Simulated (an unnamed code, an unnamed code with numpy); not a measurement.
## Ac2O3: Seebeck coefficient, 300 K against p-type doping, fitted and tested on a withheld row

The database entry behind the starting cell is an old determination (1949), so it need not match the best structure at ambient conditions.

System: Ac2O3, 2 Ac and 3 O in the cell, space group P-3m1. Cell as run: a = 4.080, b = 4.080, c = 6.300 Å, angles 90.0, 90.0, 120.0°, 5 atoms. From the study “Band extrema and thermoelectric coefficients of Ac2O3”.

Method: DFT PBEsol, scalar-relativistic, plane waves, PAW (unnamed code). Settings shared by all rows: cutoff 590 eV, Gaussian occupations. Semilocal functionals usually give gaps that are too small, and light masses that are too light along with them. Spin–orbit coupling is left out, which can shift and split bands of the heavier elements. The cell is held at the given size, where this functional leaves a pressure of -2.0 GPa; gaps, masses and elastic constants belong to that cell.

Boltzmann transport in rigid bands with a constant relaxation time, without phonon drag. Mean of the diagonal.

Computed values, one withheld:

| p-type doping (cm⁻³) | Seebeck coefficient, 300 K (μV/K) |
| --- | --- |
| 1.000e17 | 932.9 |
| 1.000e18 | 734.5 |
| 3.000e18 | ? |
| 1.000e19 | 536.2 |
| 3.000e19 | 441.9 |
| 1.000e20 | 339.3 |
| 3.000e20 | 247.6 |
| 1.000e21 | 151.5 |

Choose a law, fit it, and give the withheld Seebeck coefficient, 300 K (p-type doping = 3.000e18 cm⁻³).

**Law.** For a non-degenerate semiconductor the Seebeck coefficient moves by (k/e) ln 10 = 198 μV/K for each decade of carriers, a straight line in log10 n. Only rows with |S| over 200 μV/K (a picked bound, near the onset of degeneracy) and past any maximum of |S| are used. In symbols, S = c0 + c1 log10 n, with Seebeck coefficient, 300 K in μV/K.

**Fit.** Least squares on 6 rows: the means are 18.9923 for log10 n and 538.733 for the value; the sums about the means are Sxx = 8.40871 and Sxy = -1659.73. So c1 = Sxy/Sxx = -197.382 and c0 = 538.733 − c1 × 18.9923 = 4287.48.

| p-type doping (cm⁻³) | log10 n | computed | fit | computed − fit |
| --- | --- | --- | --- | --- |
| 1.000e17 | 17 | 932.9 | 931.99 | 0.91 |
| 1.000e18 | 18 | 734.5 | 734.60 | -0.10 |
| 1.000e19 | 19 | 536.2 | 537.22 | -1.02 |
| 3.000e19 | 19.477 | 441.9 | 443.07 | -1.17 |
| 1.000e20 | 20 | 339.3 | 339.84 | -0.54 |
| 3.000e20 | 20.477 | 247.6 | 245.69 | 1.91 |

The slope is -197 μV/K a decade, 99 % of the non-degenerate 198.

**Prediction.** At p-type doping = 3.000e18 cm⁻³, log10 n = 18.477, so the law predicts 640.45 μV/K. The computed value is 639.9 μV/K, 0.55 below the prediction (0.1 % of it). The row lies between fitted rows, so this is an interpolation. The miss is smaller than the rms residual of the fit, 1.10.

Measured cost of this study's runs, whether or not they are used above (unnamed code, PBEsol, Ac2O3, 5 atoms, k-mesh 6×6×4, cutoff 590 eV), all on 4 threads of Arm Neoverse V1, shared host:

| run | dense mesh | runs | wall time |
| --- | --- | --- | --- |
| SCF | – | 1 | 3.6 s |
| relaxation of atoms | – | 1 | 22 s |
| SCF, dense-mesh levels and bands, from a saved state | 12×12×6 | 1 | 14 s |
| SCF and states at listed k-points, from a saved state | – | 3 | 4.2 to 25 s each |

Each time is that of one step. Some steps read the files of earlier runs, which need not all be listed here.

[Hosts, paths, dates, database ids (printed as entryN), source tags and the programs' standing remarks are cut or masked in the printed files.]
